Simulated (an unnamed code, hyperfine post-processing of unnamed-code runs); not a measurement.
# A contact shift by hand: 23Na in NaFeH4SO6F

A spin-polarised calculation (DFT, PBEsol+U, plane-wave PAW, default files (PAW set soft_2), collinear spin, scalar-relativistic; the unnamed code) with all Fe moments parallel (S = 2 each) puts a spin density ρ↑ − ρ↓ of 0.009736 e/Å³, counted along the moments, at one Na nucleus (4 Fe through links of 93° (2) and 112 to 114° (4)). Take g = 2, spin-only moments and Θ = 0 K (a pure Curie law); γ/2π of 23Na is 11.2688 MHz/T.

**Task.** Find the contact field, the hyperfine constant and the contact shift at 320 K and 270 K, supposing that the crystal is a paramagnet with these local moments at both.

1. A spin density ρ_s carries a moment density μB ρ_s, and the contact field is B_c = (2μ₀/3) μB ρ_s. For 1 e/Å³ that is 7.769 T, so B_c = 0.07564 T.

2. With H = A S·I summed over the ions, A = γB_c/(2πS) = 11.2688 × 0.07564 / 2 = 0.426 MHz.

3. In a field B0 the paramagnet reaches only a fraction of saturation, M/M_sat = g μB (S + 1) B0 / [3 k_B (T − Θ)]. At 320 K this is 4.1982e-03 per tesla, or 1.97 % at 4.7 T.

4. The shift is that fraction of B_c over B0, so B0 drops out: δ = 0.07564 × 4.1982e-03 × 10⁶ = 318 ppm at 320 K.

5. At 270 K it scales by (320 − Θ)/(270 − Θ) = 1.185, to 376 ppm.

6. The sign says that the spin at the nucleus is parallel to the Fe moments, as where half-filled orbitals delocalise onto the site. Over this level and the 2 others of the session's ladder with the same moment and an open gap (any hybrids aside), the field runs from 0.0582 to 0.0803 T. Spin flips in this cell gave a rough Θ of -71 K, not relied on, which would scale the first shift by 0.82. Orbital and pseudocontact parts are not included.

Run time: 44 s on 8 threads of Arm Neoverse V1, shared host (unnamed code, SCF and fields at the nuclei, PBEsol+U, spin-polarised, NaFeH4SO6F, 28 atoms, k-mesh 4×3×3, cutoff 420 eV).

[Hosts, paths, dates, database ids (printed as entryN), source tags and the programs' standing remarks are cut or masked in the printed files.]
